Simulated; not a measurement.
# Sc_Hf (+1) in a 96-atom cell of HfO2 (P2_1/c)

Aim: the structure, spin and electronic states of Sc_Hf in HfO2 (P2_1/c) with charge +1. The model is a cell of 96 host atoms with 1 Hf taken out and 1 Sc put in.

Calculated with an electronic-structure code; plane-wave PAW DFT, r2SCAN; relaxation and single points of a defect supercell at fixed charge in a uniform background.

### Step 1. Starting point

The cell holds 96 atoms: 31 Hf, 64 O and 1 Sc. Its edges and angles: a = 10.229 Å, b = 10.363 Å, c = 10.593 Å, α = 90.0°, β = 99.5°, γ = 90.0°. It derives from HfO2 (space group P2_1/c). Nearest the centre at fractional (0.638, 0.521, 0.604): Sc88 at 0.00 Å, O93 at 2.04 Å, O22 at 2.05 Å, O68 at 2.14 Å, O84 at 2.14 Å, O91 at 2.16 Å, O53 at 2.24 Å, O90 at 2.25 Å. The cell carries charge +1.

Known beforehand: the electronic dielectric constant, principal values (4.68, 5.06, 5.10), and the static one, principal values (15.30, 19.46, 21.76), computed on the host (DFPT, PBEsol, on the r2SCAN cell), and a cell off the functional's own equilibrium shifts the ionic part.

The cell's shortest repeat is 10.2 Å.

Spin is on, and the cell's moment is fixed at 2 μB.

### Step 2. Relaxing the atoms, r2SCAN

Each atom starts 0.05 Å or so off its site in a random direction. Forces are taken at one point at (¼, ¼, ¼). The cell holds 1 electron fewer than the neutral one, with a uniform background that keeps it neutral on the whole. The moment is locked at 2 μB to get this spin state; other moments, where tried, are runs of their own.

Contents of qp1_M2.relax/input.yaml:

```yaml
crystal:
  lattice:
    - [5.11472524, 0.0, 0.00439096]
    - [0.0, 5.18131434, 0.0]
    - [-0.8752188, 0.0, 5.22383757]
  atoms:
    - { symbol: Hf, position: [0.27617734, 0.45817284, 0.70826142] }
    - { symbol: Hf, position: [0.72382266, 0.95817284, 0.79173858] }
    - { symbol: Hf, position: [0.72382266, 0.54182716, 0.29173858] }
    - { symbol: Hf, position: [0.27617734, 0.04182716, 0.20826142] }
    - { symbol: O, position: [0.44799697, 0.74237157, 0.97842192] }
    - { symbol: O, position: [0.55200303, 0.24237157, 0.52157808] }
    - { symbol: O, position: [0.55200303, 0.25762843, 0.02157808] }
    - { symbol: O, position: [0.44799697, 0.75762843, 0.47842192] }
    - { symbol: O, position: [0.06994267, 0.33347536, 0.34426322] }
    - { symbol: O, position: [0.93005733, 0.83347536, 0.15573678] }
    - { symbol: O, position: [0.93005733, 0.66652464, 0.65573678] }
    - { symbol: O, position: [0.06994267, 0.16652464, 0.84426322] }
  supercell: [2, 2, 2]
  defects: [{ substitution: { at: 87, symbol: Sc } }]
total_charge: 1
basis:
  ecutwfc: 500
  xc_grid: 2
hamiltonian:
  xc: r2scan
  pseudopotentials: { kind: paw, paw: { folder: soft_1 } }
kpoints:
  mp_grid: { grid: [1, 1, 1], shift: [0.25, 0.25, 0.25] }
magnetization:
  spin_polarized: true
  initial_magnetization: 2
  spin_locking: { lock_magnetization: hard }
scf:
  occupations: { method: fixed }
  max_iter: 80
output:
  forces: true
  charged_corrections:
    epsilon: [[5.04, 0.0, 0.14], [0.0, 5.06, 0.0], [0.14, 0.0, 4.74]]
    static_epsilon: [[21.35, 0.0, 1.58], [0.0, 19.46, 0.0], [1.58, 0.0, 15.71]]
relax:
  f_tol: 0.02
  max_steps: 80
  random_displacement: { amplitude: 0.05, seed: 2806 }
checkpoint:
  write: "../qp1_M2.relax.run"
  compress: false
  write_wavefunctions: true
  write_every: 100000
```

Run with:

```
$ dft run input.yaml --threads 32 --pin off --max-ram 56524MiB --backend cuda --events-out ev --progress --plain --runs-dir out --max-vram 78GiB
```

The log of the run:

```text
Warning: This run holds its total moment fixed (magnetization.spin_locking.lock_magnetization: hard) and mixes its density by anderson or broyden (scf.mixing.algorithm, typed or taken by auto). Slabs  [...]
Engine: dft, aarch64-unknown-linux-gnu
[...]
Pseudopotential: Hf, paw, valence charge 26, recommended cutoff 500 eV (meta_gga), soft_1/Hf.paw
Pseudopotential: O, paw, valence charge 6, recommended cutoff 500 eV (meta_gga), soft_1/O.paw
Pseudopotential: Sc, paw, valence charge 11, recommended cutoff 500 eV (meta_gga), soft_1/Sc.paw
Functional definition: r2SCAN
[...]
Crystal: 96 atoms, lattice volume = 1107.655 Å³
Basis set: ecut = 500 eV, 28081 PW (Γ), exchange–correlation on 150×160×160 points (8 copies of the dense FFT grid, shifted against one another)
[...]
Functional: x = r2scan, c = r2scan; τ floored in thin density (d = 2e-4 eV/Å³)
SCF iter   1: F=—  HF=-526498.310129 eV  |F-HF|=—  |Δ(HF+E_count)|=         —  Δρ=5.09e-2 (↑4.55e-2 ↓5.09e-2)  dr2=8.80e1  dr2_τ=1.34e0  dr2_m=7.84e-1  M=2.000 μB ∫|m|=2.191 μB  β_m=1.20  ethr=3.10e-3 [...]
[...]
spin=Collinear: Resta preconditioning applied to the charge; magnetization (m = ρ↑ − ρ↓) channel mixes plain (no charge-response kernel on spin).
SCF iter   2: F=—  HF=-526487.595965 eV  |F-HF|=—  |Δ(HF+E_count)|=    1.07e1  Δρ=3.23e-2 (↑3.23e-2 ↓3.22e-2)  dr2=4.06e1  dr2_τ=4.63e-1  dr2_m=9.36e-3  M=2.000 μB ∫|m|=2.351 μB  β_m=1.20  ethr=3.10e- [...]
[...]
SCF 1 converged in 19 iterations: F = -526483.075611 eV  dr2 = 2.37e-6
[...]
SCF 3 converged in 9 iterations: F = -526485.295710 eV  dr2 = 4.73e-5
[...]
SCF 6 converged in 10 iterations: F = -526485.330571 eV  dr2 = 6.46e-8
[...]
SCF 8 converged in 2 iterations: F = -526485.330691 eV  dr2 = 3.89e-8
[...]
```

Elapsed: 20 s, on 1 × NVIDIA GB200 with 32 threads of Arm Neoverse V2, shared host; peak memory 4.1 GiB.

Relaxation path:

```
step  energy less that of the first step (eV)  largest force component (eV/Å)
   1                                   0.0000                          1.9037
   2                                  -1.5022                          0.9225
   3                                  -2.2201                          0.2839
   4                                  -2.2483                          0.1558
   5                                  -2.2545                          0.0335
   6                                  -2.2550                          0.0236
   7                                  -2.2551                          0.0146
```

The atoms that moved most (Å, from the sites as typed, ahead of the random displacement, the mean shift of all atoms taken out):

| atom | dx | dy | dz | length |
| --- | --- | --- | --- | --- |
| Hf87 | -0.029 | -0.037 | -0.007 | 0.048 |
| O71 | 0.030 | 0.028 | -0.008 | 0.042 |
| O90 | 0.026 | 0.027 | 0.020 | 0.042 |
| O68 | 0.019 | -0.020 | 0.030 | 0.041 |
| O91 | 0.026 | 0.010 | -0.030 | 0.041 |
| O84 | -0.024 | 0.028 | -0.014 | 0.040 |
| O53 | 0.028 | -0.026 | -0.002 | 0.038 |
| Hf50 | -0.029 | 0.013 | 0.015 | 0.035 |

The largest force component ends at 0.0146 eV/Å, within the tolerance of 0.02 eV/Å. The energy fell by 2.26 eV, counted from the randomly displaced start.

Neighbours of Sc88 at the end:

| atom | distance (Å) |
| --- | --- |
| O22 | 2.062 |
| O93 | 2.073 |
| O84 | 2.168 |
| O68 | 2.168 |
| O91 | 2.204 |
| O53 | 2.247 |
| O90 | 2.305 |
| Hf2 | 3.291 |

### Step 3. Single point

Defect states can disperse in a cell of this size, so the energy is taken again at a 2×2×2 shifted mesh, on the relaxed structure. This run also reports how far each state near the gap is spread, and the spin density at the nuclei.

The sampling is now a 2×2×2 shifted mesh.

Contents of qp1_M2.point/input.yaml:

```yaml
crystal:
  checkpoint: "../qp1_M2.relax.run"
  host: checkpoint
total_charge: 1
basis:
  ecutwfc: 500
  xc_grid: 2
hamiltonian:
  xc: r2scan
  pseudopotentials: { kind: paw, paw: { folder: soft_1 } }
kpoints:
  mp_grid: { grid: [2, 2, 2], shift: [0.5, 0.5, 0.5] }
magnetization:
  spin_polarized: true
  initial_magnetization: 2
  spin_locking: { lock_magnetization: hard }
scf:
  occupations: { method: fermi_dirac, width: 0.01 }
  max_iter: 80
output:
  forces: true
  eigenvalues: true
  charged_corrections:
    epsilon: [[5.04, 0.0, 0.14], [0.0, 5.06, 0.0], [0.14, 0.0, 4.74]]
    static_epsilon: [[21.35, 0.0, 1.58], [0.0, 19.46, 0.0], [1.58, 0.0, 15.71]]
    defect_position: [0.638089, 0.520914, 0.604131]
  eigenstates: { localisation: true }
  populations: true
  efg: {}
checkpoint:
  read: "../qp1_M2.relax.run"
  write: "../qp1_M2.point.run"
  compress: false
  write_wavefunctions: false
  write_every: 100000
```

The log of the run:

```text
[...]
crystal.checkpoint: the structure is that of <dir>, a `relax` run, at its step 7: its result, under r2scan at a charge of 1 e; 96 atoms read, 0 with a starting moment; crystal.structure_sha256 for thi [...]
Hf: output.efg is read without spin–orbit coupling, which moves field gradients at and beside such atoms by some per cent and up to a factor of two; PAW files take it under magnetization.noncollinear  [...]
[...]
Crystal: 96 atoms, lattice volume = 1107.655 Å³
Basis set: ecut = 500 eV, 28081 PW (Γ), exchange–correlation on 150×160×160 points (8 copies of the dense FFT grid, shifted against one another)
Bands: 722, of which v1, the nominal top of the filled ones, is band 600 counted from 1 (599 counted from 0)
[...]
k-points: 4 of 8 (time reversal used)
[...]
SCF 1 converged in 10 iterations: F = -526485.327809 eV  dr2 = 6.23e-9
[...]
SCF converged after 10 iterations
[...]
--- Löwdin populations: 96 sites ---
[...]
spilling = 0.002668 (of n_electrons = 1200.000000)
[...]
```

Wall time 17 s (1 × NVIDIA GB200 with 32 threads); peak memory 5.2 GiB; 4.3 min of CPU time.

Under r2SCAN at a 2×2×2 shifted mesh the largest force component on this structure is 0.02 eV/Å.

From eigenstates.tsv, first k-point; energies on the run's zero. The participation number counts the atoms that a state is spread over, of 96; bands count from 0.

```
spin  band  energy (eV)  occupation  participation  largest share on  share
down   593       11.961        1.00           42.0               O93   0.05
down   594       11.981        1.00           29.8               O84   0.11
down   595       12.024        1.00           45.9               O93   0.05
down   596       12.066        1.00           30.4               O22   0.08
down   597       12.101        1.00           50.8               O93   0.04
down   598       12.188        1.00           34.8               O93   0.06
down   599       12.390        0.00           21.3               O94   0.06
down   600       12.454        0.00           18.5               O93   0.12
down   601       17.235        0.00           64.0               Hf4   0.03
down   602       17.276        0.00           66.1              Sc88   0.03
down   603       17.393        0.00           68.8              Sc88   0.03
  up   595       11.879        1.00           53.5               O93   0.04
  up   596       11.898        1.00           50.8               O84   0.05
  up   597       11.960        1.00           40.3               O47   0.04
  up   598       12.013        1.00           61.1               O84   0.04
  up   599       12.131        1.00           28.0               O58   0.05
  up   600       12.186        1.00           28.7               O84   0.05
  up   601       17.238        0.00           63.4               Hf4   0.03
  up   602       17.277        0.00           65.5              Sc88   0.03
  up   603       17.390        0.00           68.8              Sc88   0.03
  up   604       17.548        0.00           63.8              Sc88   0.04
  up   605       17.564        0.00           67.6              Hf28   0.03
```

Under r2SCAN at the first k-point of a 2×2×2 shifted mesh, the highest filled state is spin down, spread over 35 of 96 atoms, and the lowest empty one, 0.20 eV above it, is spin down, spread over 21 of 96 atoms.

The largest moments in the atoms' spheres: O93 0.14, O22 0.10, O84 0.09, O94 0.07, O46 0.07, O71 0.07 μB.

Contact couplings A = (2/3) μ0 ge μB gN μN ρs / (2S h), for each element's most abundant magnetic isotope:

| atom | isotope | distance from the centre (Å) | contact spin density (e/Å³) | A (MHz) |
| --- | --- | --- | --- | --- |
| O93 | 17O | 2.05 | 0.154 | -6.9 |
| O22 | 17O | 2.07 | 0.118 | -5.3 |
| O84 | 17O | 2.17 | 0.0961 | -4.3 |
| Hf2 | 177Hf | 3.30 | -0.275 | -3.7 |
| Hf39 | 177Hf | 3.90 | -0.273 | -3.7 |
| O94 | 17O | 5.31 | 0.0806 | -3.6 |
| O46 | 17O | 4.44 | 0.0765 | -3.4 |
| O11 | 17O | 3.70 | 0.0764 | -3.4 |
| O45 | 17O | 4.27 | 0.0758 | -3.4 |
| O70 | 17O | 3.59 | 0.0754 | -3.4 |

From the caveats of place-levels on the r2SCAN run of this state at a 2×2×2 shifted mesh, each cut to its opening words:

- charge +1 (2 μB): it parts from the run at its places by a charge that spreads by about 4.1 Å along one vector (1.8 Å or more is wide), by its potential at epsilon [[5.04, 0, [...]
- charge +1 (2 μB): a band-filling correction moves a carrier to the host's band edge, which changes its energy by -0.043 eV
- charge +1 (2 μB): the far atoms show a dipole or second moment of the defect's charge, for which the correction takes or leaves out 0.069 eV: further moments aren't read, and [...]
- charge +1 (2 μB): its displacements don't fall off away from the defect: farther atoms stand 0.011 Å off the host's places
- charge +1 (2 μB): flagged: stability check not made

### Step 4. Summary of results

```
charge                                                                 : +1
total moment                                                           : 2.00 μB, locked in the input
energy gained in the first finished relaxation of this state as set up : 2.26 eV, from the randomly displaced start
largest displacement from the ideal sites                              : 0.05 Å
neighbours of Sc88                                                     : O 2.06, O 2.07, O 2.17, O 2.17, O 2.20, O 2.25, O 2.31 Å
move of Sc88 off its site                                              : 0.03 Å
highest filled state at the first k-point                              : spin down, spread over 35 of 96 atoms
lowest empty state at the first k-point                                : 0.20 eV above it, spin down, spread over 21 of 96 atoms
largest moment in an atom's sphere                                     : 0.14 μB on O93
```

What this shows: At charge +1 the cell relaxes by 2.26 eV from its start (a figure that depends in part on that start) in its first finished relaxation; after the last one (r2SCAN) atoms stand up to 0.05 Å from the ideal sites; at the first k-point the highest filled state is spread over 35 of 96 atoms and the lowest empty one lies 0.20 eV above it. place-levels (r2SCAN) holds charge +1 at 2 μB (lowest) and 0 μB (0.09 eV over the lowest), and puts (+1/0) at -0.03 eV (with band filling) above the valence top, with a gap of 4.60 eV. The energy fell by 2.255 eV from the randomly displaced start; against the sites as typed, Hf87 ends farthest off, by 0.05 Å, once the mean shift is taken out. Against a neutral run at the same places, place-levels reads the difference in charge as wide (4.05 Å where it is widest against the cell, wide from 1.79 Å); the carrier so read can be that of either run. Under r2SCAN at a 2×2×2 shifted mesh, the place-levels run that reads this state adds a band-filling term of -0.04 eV, which it does where it finds carriers beyond a band edge of the host. Under r2SCAN the spin or a carrier reads as spread out; as far as it is, those hyperfine couplings shrink as the cell grows and aren't those of a centre alone. Limits: r2SCAN makes the gap too small and tends to spread out bound carriers; spin–orbit coupling, which can matter with heavy atoms, is left out.

[Logs are printed without paths, hosts, clocks, repeated set-up lines and the standing remarks that a program may print on its own settings, such as how far it seeks lower states.]

[Hosts, paths, dates, database ids (printed as entryN), source tags and the programs' standing remarks are cut or masked in the printed files.]

[A defect's name tells the site on which it was built; relaxed atoms can leave that site.]

[For some hosts the program warned that the k-mesh of the response run may be too coarse for force constants and the static dielectric constant; such warnings are not shown here.]
